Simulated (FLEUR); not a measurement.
# Magnetic state of EuS from several starts

Does EuS prefer parallel or opposed moments?

Method: PBE with U = 6.7 eV, J = 0.7 eV on Eu f; all-electron FLAPW, Dirac cores, scalar-relativistic bands, in FLEUR MaX-R8.1.

The database entry behind the starting cell differs from later determinations by our own check (0.1 to 0.3 % short, probably kX units), so it need not match the best structure at ambient conditions.

## Step 1: Set-up

The structure is cubic, space group Fm-3m (No. 225). Conventional cell: a = 5.957 Å, b = 5.957 Å, c = 5.957 Å, α = 90.00°, β = 90.00°, γ = 90.00°. Nearest to Eu lie 6 S at 2.98 Å. Nearest to S lie 6 Eu at 2.98 Å. Farther neighbours and most contacts between anions are not listed.

Structure file:

```cif
data_structure
_symmetry_space_group_name_H-M 'Fm-3m'
_symmetry_Int_Tables_number 225
_cell_length_a 5.9570
_cell_length_b 5.9570
_cell_length_c 5.9570
_cell_angle_alpha 90.000
_cell_angle_beta 90.000
_cell_angle_gamma 90.000
_cell_volume 211.39
loop_
_atom_site_label
_atom_site_type_symbol
_atom_site_symmetry_multiplicity
_atom_site_Wyckoff_symbol
_atom_site_fract_x
_atom_site_fract_y
_atom_site_fract_z
_atom_site_occupancy
Eu1 Eu 4 a 0.00000 0.00000 0.00000 1
S1 S 4 b 0.50000 0.00000 0.00000 1
```

## Step 2: Run 1 (ferro +)

The parallel start is the test of whether parallel moments hold. The U counters the self-interaction that shrinks the moments of a localised shell.

The file n_mmp_mat seeds the f occupations with whole cubic orbitals by Hund's first rule, so that the U acts from the first pass. inpgen writes inp.xml from crystal.txt; cutoffs, mixing, functional, smearing and local orbitals are then set in the file. The k list default-1 (kpts.xml, not shown) is a Γ-centred 6×6×6 mesh; where the ranks do not divide the number of points, some are split in two of half the weight.

inp.xml reads:

```
<?xml version="1.0" encoding="UTF-8" standalone="no"?>
<fleurInput fleurInputVersion="0.39">
   <comment>
      EuS
   </comment>
   <calculationSetup>
      <cutoffs Kmax="3.6" Gmax="10.8" GmaxXC="10.8" numbands="0"/>
      <scfLoop itmax="130" minDistance="0.0001" maxIterBroyd="15" imix="Anderson" alpha="0.05" precondParam="0.0" spinf="2.0" sdNocoIR="T"/>
      <coreElectrons ctail="T" frcor="F" kcrel="0" coretail_lmax="0"/>
      <xcFunctional name="pbe" relativisticCorrections="F"/>
      <magnetism jspins="2"/>
      <soc l_soc="F" theta="0.0" phi="0.0" spav="F"/>
      <expertModes spex="0" secvar="F"/>
      <geometryOptimization l_f="F" forcealpha="1.0" forcemix="BFGS" epsdisp="0.00001" epsforce="0.00001"/>
      <ldaU l_linMix="F" mixParam="0.05" spinf="1.0"/>
   </calculationSetup>
   <cell>
      <bzIntegration valenceElectrons="23.0" mode="hist" fermiSmearingEnergy="0.00293995">
         <kPointListSelection listName="default-1"/>
         <xi:include xmlns:xi="http://www.w3.org/2001/XInclude" href="kpts.xml"> </xi:include>
      </bzIntegration>
      <xi:include xmlns:xi="http://www.w3.org/2001/XInclude" href="sym.xml"> </xi:include>
      <bulkLattice scale="1.0">
         <bravaisMatrix>
            <row-1>    0.0000000000000000     5.6285492621210995     5.6285492621210995</row-1>
            <row-2>    5.6285492621210995     0.0000000000000000     5.6285492621210995</row-2>
            <row-3>    5.6285492621210995     5.6285492621210995     0.0000000000000000</row-3>
         </bravaisMatrix>
      </bulkLattice>
   </cell>
   <atomSpecies>
      <species name="Europium (7.000" element="Eu" atomicNumber="63">
         <mtSphere radius="2.8" gridPoints="925" logIncrement="0.014"/>
         <atomicCutoffs lmax="10" lnonsphr="8"/>
         <electronConfig flipSpins="F">
            <coreConfig>(1s1/2) (2s1/2) (2p1/2) (2p3/2) (3s1/2) (3p1/2) (3p3/2) (4s1/2) (3d3/2) (3d5/2) (4p1/2) (4p3/2) (4d3/2) (4d5/2)</coreConfig>
            <valenceConfig>(5s1/2) (5p1/2) (5p3/2) (6s1/2) (4f5/2) (4f7/2)</valenceConfig>
            <stateOccupation state="(4f5/2)" spinUp="3.0" spinDown="0.0"/>
            <stateOccupation state="(4f7/2)" spinUp="4.0" spinDown="0.0"/>
         </electronConfig>
         <energyParameters s="6" p="6" d="5" f="4"/>
         <ldaU l="3" U="6.7" J="0.7" l_amf="F"/>
         <lo type="SCLO" l="0" n="5" eDeriv="0"/>
         <lo type="SCLO" l="1" n="5" eDeriv="0"/>
      </species>
      <species name="Sulfur (S)" element="S" atomicNumber="16">
         <mtSphere radius="2.17" gridPoints="717" logIncrement="0.016"/>
         <atomicCutoffs lmax="8" lnonsphr="6"/>
         <electronConfig flipSpins="F">
            <coreConfig>(1s1/2) (2s1/2) (2p1/2) (2p3/2)</coreConfig>
            <valenceConfig>(3s1/2) (3p1/2) (3p3/2)</valenceConfig>
            <stateOccupation state="(3p1/2)" spinUp="0.666667" spinDown="0.666667"/>
            <stateOccupation state="(3p3/2)" spinUp="1.333333" spinDown="1.333333"/>
         </electronConfig>
         <energyParameters s="3" p="3" d="3" f="4"/>
      </species>
   </atomSpecies>
   <atomGroups>
      <atomGroup species="Europium (7.000">
         <relPos label="                   1">.0000000000 .0000000000 .0000000000</relPos>
         <force calculate="T" relaxXYZ="TTT"/>
      </atomGroup>
      <atomGroup species="Sulfur (S)">
         <relPos label="                   2">1.000/2.000 1.000/2.000 1.000/2.000</relPos>
         <force calculate="T" relaxXYZ="TTT"/>
      </atomGroup>
   </atomGroups>
   <output dos="F" band="F" slice="F">
      <bandDOS minEnergy="-.5*Htr" maxEnergy="0.5*Htr" sigma="0.015" storeEVData="T"/>
      <plotting iplot="0" polar="F">
         <plot TwoD="T" vec1="  1.0  0.0  0.0" vec2="  0.0  1.0  0.0" vec3="  0.0  0.0  1.0" zero="  0.0  0.0  0.0" file="plot"/>
      </plotting>
      <moessbauerParams electricFieldGradient="F" isomerShift="F" coreHyperfine="F" valenceHyperfine="F"/>
   </output>
</fleurInput>
```

crystal.txt reads:

```
EuS
&input film=F cartesian=F /
0.00000000000  2.97850000000  2.97850000000
2.97850000000  0.00000000000  2.97850000000
2.97850000000  2.97850000000  0.00000000000
1.8897261246
1.0 1.0 1.0

2
63 0.00000000000  0.00000000000  0.00000000000 : 7.000
16 0.50000000000  0.50000000000  0.50000000000

&kpt div1=6 div2=6 div3=6 gamma=T /
```

Launch:

```sh
> OMP_NUM_THREADS=1 inpgen -f crystal.txt > inpgen.log  # inp.xml is then edited as shown
> OMP_NUM_THREADS=1 mpirun -n 4 fleur_MPI > fleur.log
```

The program printed:

```text
Welcome to FLEUR        (www.flapw.de)
      MaX-Release 8.1          (www.max-centre.eu)

 ========== k-point set info ==========
 Selected k-point list: default-1
 k-point list type: mesh
 6 x 6 x 6
 Number of k points: 16

 ------------Calculation Setup---------------------------
 Number of MPI-tasks      :            4
 Number of PE/node        :            4
 Number of OMP-threads    :            1
 k-points in parallel     :            4
 pe's per k-point         :            1
 No of k-point loops      :            4
 Eigenvalue solver        :       lapack
 Number of basis functions:          307
 Approximate size of matrices (H+S) per k-point:         0.001 GB
 --------------------------------------------------------
 Iteration:     1   Distance:       6.68255458 me/bohr^3
 Iteration:     2   Distance:       5.92760150 me/bohr^3
 Iteration:     3   Distance:       2.80509077 me/bohr^3
 Iteration:     4   Distance:       2.13951692 me/bohr^3
 Iteration:     5   Distance:       1.47345728 me/bohr^3
 Iteration:     6   Distance:       0.33746710 me/bohr^3
 Iteration:     7   Distance:       0.28807360 me/bohr^3
 Iteration:     8   Distance:       0.05326420 me/bohr^3
 Iteration:     9   Distance:       0.04074800 me/bohr^3
 Iteration:    10   Distance:       0.01219191 me/bohr^3
 Iteration:    11   Distance:       0.00761067 me/bohr^3
 Iteration:    12   Distance:       0.00216534 me/bohr^3
 Iteration:    13   Distance:       0.00067140 me/bohr^3
 Iteration:    14   Distance:       0.00046109 me/bohr^3
 Iteration:    15   Distance:       0.00006521 me/bohr^3

 ********************************************************************
 Run finished successfully
 Stop message:
   all done
 ********************************************************************

--- out.xml (last complete iteration) ---
<iteration numberForCurrentRun="   15" overallNumber="   15">
         [... left out ...]
         <bandgap value="0.7040910206" units="eV"/>
         <sumValenceSingleParticleEnergies value="-2.8555407486" units="Htr"/>
         <FermiEnergy value="0.2429690260" units="Htr"/>
         <valenceDensity>
            <mtCharges spin="1">
               <mtCharge atomType="1" total="11.0501306" s="1.0408422" p="2.9369356" d="0.1817775" f="6.8874999"/>
               <mtCharge atomType="2" total="2.2108785" s="0.7461172" p="1.4546441" d="0.0088237" f="0.0010253"/>
            </mtCharges>
            <mtCharges spin="2">
               <mtCharge atomType="1" total="4.1072719" s="1.0336756" p="2.9083695" d="0.1427179" f="0.0193355"/>
               <mtCharge atomType="2" total="2.2718209" s="0.7518248" p="1.5155841" d="0.0037456" f="0.0005311"/>
            </mtCharges>
            <spinDependentCharge spin="1" total="15.0000000" interstitial="1.7389908" mtSpheres="13.2610092"/>
            <spinDependentCharge spin="2" total="8.0000000" interstitial="1.6209072" mtSpheres="6.3790928"/>
            <totalCharge value="23.0000000000"/>
         </valenceDensity>
         [... left out ...]
         <allElectronCharges>
            <spinDependentCharge spin="1" total="43.0000000" interstitial="1.7390430" mtSpheres="41.2609570"/>
            <spinDependentCharge spin="2" total="36.0000000" interstitial="1.6209615" mtSpheres="34.3790385"/>
            <totalCharge value="78.9999999864"/>
         </allElectronCharges>
         <magneticMomentsInMTSpheres units="muBohr">
            <globalMagMoment atomType="1" vec="0.00000   0.00000   6.94286"/>
            <localMagMoment atomType="1" vec="0.00000   0.00000   6.94286"/>
            <globalMagMoment atomType="2" vec="0.00000   0.00000  -0.06094"/>
            <localMagMoment atomType="2" vec="0.00000   0.00000  -0.06094"/>
         </magneticMomentsInMTSpheres>
         <moessbauerParams unitsHFF="kG" unitsIS="e/bohr^3" unitsEFG="Htr/bohr^2">
         </moessbauerParams>
         <totalEnergy value="   -11251.8275277969" units="Htr">
            <sumOfEigenvalues value="    -6896.8055324641">
               <coreElectrons value="-6893.9499917155"/>
               <valenceElectrons value="-2.8555407486"/>
            </sumOfEigenvalues>
            <densityCoulombPotentialIntegral value="-18746.6315871155"/>
            <densityEffectivePotentialIntegral value="-19098.4422390234"/>
            <chargeDenXCDenIntegral value="-269.4599228424"/>
            <FockExchangeEnergyValence value="0.0000000000"/>
            <FockExchangeEnergyCore value="0.0000000000"/>
            <atomTypeDependentContributions atomType="1">
               <electronNucleiInteractionDifferentMTs value="13304.3719665255"/>
               <MadelungTerm value="-27.2804720072"/>
            </atomTypeDependentContributions>
            <atomTypeDependentContributions atomType="2">
               <electronNucleiInteractionDifferentMTs value="472.3449678831"/>
               <MadelungTerm value="-7.4382498911"/>
            </atomTypeDependentContributions>
            <dftUCorrection value="-0.7471383508"/>
            <tkbTimesEntropy value="0.0000065472"/>
            <freeEnergy value="-11251.8275343440"/>
            <extrapolationTo0K value="-11251.8275310704"/>
         </totalEnergy>
         <ldaUDensityMatrix>
            <densityMatrixFor spin="1" atomType="1" uIndex="1" l="3" U="6.70000000" J="0.70000000">
               (+0.98410,+0.00000) (+0.00000,+0.00000) (+0.00000,+0.00000) (+0.00000,+0.00000) (+0.00006,+0.00000) (+0.00000,+0.00000) (+0.00000,+0.00000)
               (+0.00000,+0.00000) (+0.98352,+0.00000) (+0.00000,+0.00000) (+0.00000,+0.00000) (+0.00000,+0.00000) (+0.00049,+0.00000) (+0.00000,+0.00000)
               (+0.00000,+0.00000) (+0.00000,+0.00000) (+0.98406,+0.00000) (+0.00000,+0.00000) (+0.00000,+0.00000) (+0.00000,+0.00000) (+0.00006,+0.00000)
               (+0.00000,+0.00000) (+0.00000,+0.00000) (+0.00000,+0.00000) (+0.98414,+0.00000) (+0.00000,+0.00000) (+0.00000,+0.00000) (+0.00000,+0.00000)
               (+0.00006,+0.00000) (+0.00000,+0.00000) (+0.00000,+0.00000) (+0.00000,+0.00000) (+0.98406,+0.00000) (+0.00000,+0.00000) (+0.00000,+0.00000)
               (+0.00000,+0.00000) (+0.00049,+0.00000) (+0.00000,+0.00000) (+0.00000,+0.00000) (+0.00000,+0.00000) (+0.98352,+0.00000) (+0.00000,+0.00000)
               (+0.00000,+0.00000) (+0.00000,+0.00000) (+0.00006,+0.00000) (+0.00000,+0.00000) (+0.00000,+0.00000) (+0.00000,+0.00000) (+0.98410,+0.00000)
            </densityMatrixFor>
            <densityMatrixFor spin="2" atomType="1" uIndex="1" l="3" U="6.70000000" J="0.70000000">
               (+0.00367,+0.00000) (+0.00000,+0.00000) (+0.00000,+0.00000) (+0.00000,+0.00000) (+0.00178,+0.00000) (+0.00000,+0.00000) (+0.00000,+0.00000)
               (+0.00000,+0.00000) (+0.00071,+0.00000) (+0.00000,+0.00000) (+0.00000,+0.00000) (+0.00000,+0.00000) (+0.00066,+0.00000) (+0.00000,+0.00000)
               (+0.00000,+0.00000) (+0.00000,+0.00000) (+0.00275,+0.00000) (+0.00000,+0.00000) (+0.00000,+0.00000) (+0.00000,+0.00000) (+0.00178,+0.00000)
               (+0.00000,+0.00000) (+0.00000,+0.00000) (+0.00000,+0.00000) (+0.00505,+0.00000) (+0.00000,+0.00000) (+0.00000,+0.00000) (+0.00000,+0.00000)
               (+0.00178,+0.00000) (+0.00000,+0.00000) (+0.00000,+0.00000) (+0.00000,+0.00000) (+0.00275,+0.00000) (+0.00000,+0.00000) (+0.00000,+0.00000)
               (+0.00000,+0.00000) (+0.00066,+0.00000) (+0.00000,+0.00000) (+0.00000,+0.00000) (+0.00000,+0.00000) (+0.00071,+0.00000) (+0.00000,+0.00000)
               (+0.00000,+0.00000) (+0.00000,+0.00000) (+0.00178,+0.00000) (+0.00000,+0.00000) (+0.00000,+0.00000) (+0.00000,+0.00000) (+0.00367,+0.00000)
            </densityMatrixFor>
         </ldaUDensityMatrix>
         <ldaUDensityMatrixConvergence>
            <distance spin="1" distance="0.000001"/>
            <distance spin="2" distance="0.000000"/>
         </ldaUDensityMatrixConvergence>
         <densityConvergence units="me/bohr^3">
            <chargeDensity spin="1" distance="0.0000357804"/>
            <chargeDensity spin="2" distance="0.0000331077"/>
            <overallChargeDensity distance="0.0000652136"/>
            <spinDensity distance="0.0000223586"/>
         </densityConvergence>
      </iteration>
```

Elapsed: 11 s, on 4 MPI ranks of Intel Xeon Platinum 8488C (Sapphire Rapids), shared host; peak memory 0.26 GiB; 42 s of CPU time.

Numbers from this step:

| Property | Result |
| --- | --- |
| free energy | -306177.8250 eV |
| program's band gap on this mesh (in a metal only a level spacing) | 0.7041 eV |
| magnetization | 7 μB |
| final state | ferromagnetic, with opposed induced moments |
| largest moment | 6.943 μB |

After 15 cycles the largest moment stands at 6.94 μB.

(Part 1 of 3 ends here.)

[Logs and program files are shortened in this print: banners, set-up blocks, solver, clock and traceback lines can be left out without a mark of their own.]

[Logs are printed without paths, hosts, clocks, repeated set-up lines and the standing remarks that a program may print on its own settings, such as how far it seeks lower states.]

[Hosts, paths, dates, database ids (printed as entryN), source tags and the programs' standing remarks are cut or masked in the printed files.]

[Where a cell is said to come from a database of computed structures, the database is the Materials Project.]
